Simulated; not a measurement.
# Li2CrCl4 (C2/m): how robust is the cRPA U?, part 2 of 2

Aim: hold the target of a cRPA run on Li2CrCl4 (C2/m) and move one thing at a time.

Constrained RPA on LDA, plane waves, PAW.

So far. Step 3 (Changed: 2×2×2 mesh): On the Cr t2g shell, screening brings the on-site interaction from 16.8 eV down to U = 3.32 eV. Step 4 (Changed: accuracy low): On the Cr t2g shell, screening brings the on-site interaction from 17.1 eV down to U = 2.43 eV.

## (7) Changed: volume -3 %

The cell differs from the one that the last finished run ended in (a 6.308 → 6.244 Å, b 6.308 → 6.244 Å, c 3.798 → 3.759 Å).

File input.yaml:

```yaml
crystal:
  lattice:
    - [2.5833127352, 5.0259175843, 2.6568934596]
    - [2.5833127352, -5.0259175843, 2.6568934596]
    - [2.4330269397, 0.0, -2.8659197609]
  atoms:
    - { symbol: Li, position: [0.0, 0.5, 0.5] }
    - { symbol: Li, position: [0.5, 0.0, 0.5] }
    - { symbol: Cr, position: [0.0, 0.0, 0.0] }
    - { symbol: Cl, position: [0.241772, 0.241772, 0.464263] }
    - { symbol: Cl, position: [0.236769, 0.763231, 0.0] }
    - { symbol: Cl, position: [0.758228, 0.758228, 0.535737] }
    - { symbol: Cl, position: [0.763231, 0.236769, 0.0] }
kpoints:
  mp_grid: { grid: [4, 4, 6] }
hamiltonian:
  xc: lda
scf:
  occupations: { method: gaussian, width: 0.08 }
  n_extra_bands: 19
  max_iter: 150
  lower_state_search: "off"
output:
  crpa:
    kmesh: [2, 2, 4]
    target_bands: [v2, c1]
    projections: [{ species: Cr, l: d, shell: 3, orbitals: [dxz, dyz, dxy] }]
  local_orbitals:
    kmesh: [4, 4, 8]
    orbitals: [{ species: Cr, l: d, shell: 3, orbitals: [dxz, dyz, dxy] }]
    window: { bands: [v2, c1] }
    seedname: lo
```

The run is started by

```console
> dft run input.yaml --threads 4 --pin off --max-ram 9216MiB --backend cpu --events-out ev --progress --plain --runs-dir out
```

Numbers of over 12 decimals in the logs are rounded to 6 here.

The log of the run:

```text
[...]
Crystal: 7 atoms, lattice volume = 139.397 Å³
Basis set: ecut = 420 eV, 2719 PW (Γ)
Bands: 43, of which v1, the nominal top of the filled ones, is band 24 counted from 1 (23 counted from 0)
Symmetry: 4 space group operations
[...]
k-points: 34 of 96
[...]
k-point 33: bands = [... 20 lower, 1.1406, 1.6586, 4.9036, 4.9681, 5.2265, 5.8238, 6.6758, 8.4451, ... 15 higher]
[...]
χ-basis size per q: N_G = 486..514
[...]
Site 2, 3D, 3 of 5 d orbitals (Wannier functions 1, 2, 3; wannier90's mr 2, 3, 5):
      screened: U = 2.4820 eV, U' = 1.5914 eV, J = 0.3885 eV
      screened, to within: U = 2.1e-3 eV, U' = 2.1e-3 eV, J = 6.9e-4 eV
      bare: V = 17.0302 eV, V' = 15.7837 eV, J = 0.6016 eV
[...]
[key lines of the parts left out:]
SCF converged after 15 iterations
Free energy (F): -7910.178222 eV
Fermi energy:    5.167815 eV
```

The job ended after 73 s (4 threads of Arm Neoverse V2, shared host; peak memory 0.65 GiB; 4.6 min of CPU time).

Numbers from this step:

```
U                                                 : 2.482 eV
U prime (inter-orbital)                           : 1.591 eV
J                                                 : 0.3885 eV
bare V                                            : 17.03 eV
bare J                                            : 0.6016 eV
stated bound on U                                 : 0.002038 eV
U over bare V                                     : 0.1457
electrons in the window                           : 4.000
head of the constrained inverse dielectric matrix : 0.1191
least eigenvalue of the projection's overlap      : 0.7859
target functions                                  : 3
bands in the sums                                 : 50
r.m.s. miss of the model bands                    : 4.62e-4 eV
width of the target bands                         : 0.6886 eV
weight of the projected orbitals in the window    : 0.9114
```

On the Cr t2g shell, screening brings the on-site interaction from 17.0 eV down to U = 2.48 eV.

## (8) Changed: potentials

input.yaml: that of step 7 with these lines changed.

```diff
@@ -2,5 +2,5 @@
   lattice:
-    - [2.5833127352, 5.0259175843, 2.6568934596]
-    - [2.5833127352, -5.0259175843, 2.6568934596]
-    - [2.4330269397, 0.0, -2.8659197609]
+    - [2.60967489, 5.077206, 2.68400649]
+    - [2.60967489, -5.077206, 2.68400649]
+    - [2.45785546, 0.0, -2.89516586]
   atoms:
@@ -17,2 +17,3 @@
   xc: lda
+  pseudopotentials: { kind: paw, source: dft }
 scf:
@@ -27,6 +28 @@
     projections: [{ species: Cr, l: d, shell: 3, orbitals: [dxz, dyz, dxy] }]
-  local_orbitals:
-    kmesh: [4, 4, 8]
-    orbitals: [{ species: Cr, l: d, shell: 3, orbitals: [dxz, dyz, dxy] }]
-    window: { bands: [v2, c1] }
-    seedname: lo
```

The log of the run:

```text
[...]
Crystal: 7 atoms, lattice volume = 143.709 Å³
Basis set: ecut = 930 eV, 9269 PW (Γ)
Bands: 43, of which v1, the nominal top of the filled ones, is band 24 counted from 1 (23 counted from 0)
Symmetry: 4 space group operations
[...]
k-points: 34 of 96
[...]
k-point 33: bands = [... 20 lower, 0.8963, 1.3821, 4.6090, 4.6657, 4.9062, 5.4584, 6.2742, 8.1440, ... 15 higher]
[...]
χ-basis size per q: N_G = 510..530
[...]
Site 2, 3D, 3 of 5 d orbitals (Wannier functions 1, 2, 3; wannier90's mr 2, 3, 5):
      screened: U = 2.4413 eV, U' = 1.5482 eV, J = 0.3864 eV
      screened, to within: U = 2.4e-3 eV, U' = 2.4e-3 eV, J = 7.0e-4 eV
      bare: V = 17.1319 eV, V' = 15.8757 eV, J = 0.6061 eV
[...]
[key lines of the parts left out:]
SCF converged after 15 iterations
Free energy (F): -7909.540451 eV
Fermi energy:    4.850914 eV
```

Elapsed: 3.9 min, on 4 threads; peak memory 1.3 GiB.

Numbers from this step:

```
U                                                 : 2.441 eV
U prime (inter-orbital)                           : 1.548 eV
J                                                 : 0.3864 eV
bare V                                            : 17.13 eV
bare J                                            : 0.6061 eV
stated bound on U                                 : 0.002379 eV
U over bare V                                     : 0.1425
electrons in the window                           : 4.000
head of the constrained inverse dielectric matrix : 0.1154
least eigenvalue of the projection's overlap      : 0.7859
target functions                                  : 3
bands in the sums                                 : 50
width of the target bands                         : 0.6395 eV
weight of the projected orbitals in the window    : 0.9151
```

On the Cr t2g shell, screening brings the on-site interaction from 17.1 eV down to U = 2.44 eV.

## (9) Side by side

Times are wall times on 4 threads of Arm Neoverse V2, shared host, good to a factor of about two.

```tsv
run	bare V (eV)	U (eV)	J (eV)	bound on U (eV)	width (eV)	time
target window	17.13	2.432	0.388	0.0019	0.64	82 s
2×2×2 mesh	16.82	3.317	0.350	0.0031	0.64	38 s
accuracy low	17.13	2.431	0.387	0.0198	0.64	49 s
volume -3 %	17.03	2.482	0.389	0.0020	0.69	73 s
potentials	17.13	2.441	0.386	0.0024	0.64	3.9 min
```

## (10) Outcome

| Property | Result |
| --- | --- |
| target window | U 2.43 eV, J 0.39 eV |
| 2×2×2 mesh | U 3.32 eV, J 0.35 eV |
| accuracy low | U 2.43 eV, J 0.39 eV |
| volume -3 % | U 2.48 eV, J 0.39 eV |
| potentials | U 2.44 eV, J 0.39 eV |

**Reading.** 2×2×2 mesh moves U by +0.88 eV at 0.46 times the time. Accuracy low moves U by −0.001 eV (within the solver's bounds, for the mean over orbitals). Volume -3 % moves U by +0.05 eV. Potentials moves U by +0.01 eV at 2.8 times the time. The printed bound covers the solver alone, not the mesh, and no denser mesh than the base was run. The parent state is non-magnetic and the interaction static (zero frequency); U depends on the window and the orbitals, so it belongs to this model alone. A model of the t2g bands alone assumes low spin; where the ion is high-spin, as for many Cr, Mn, Fe and Co compounds, the eg bands are needed too. Coarse meshes can leave U off its limit, most where the target bands are metallic.

[Paths, hosts, dates, memory and timing lines, banners, echoed tables and standing remarks are left out of the program output.]

[Logs are printed without paths, hosts, clocks, repeated set-up lines and the standing remarks that a program may print on its own settings, such as how far it seeks lower states.]

[Runs of the session that timed out or met a known fault of the program may be left out.]

[Hosts, paths, dates, database ids (printed as entryN), source tags and the programs' standing remarks are cut or masked in the printed files.]
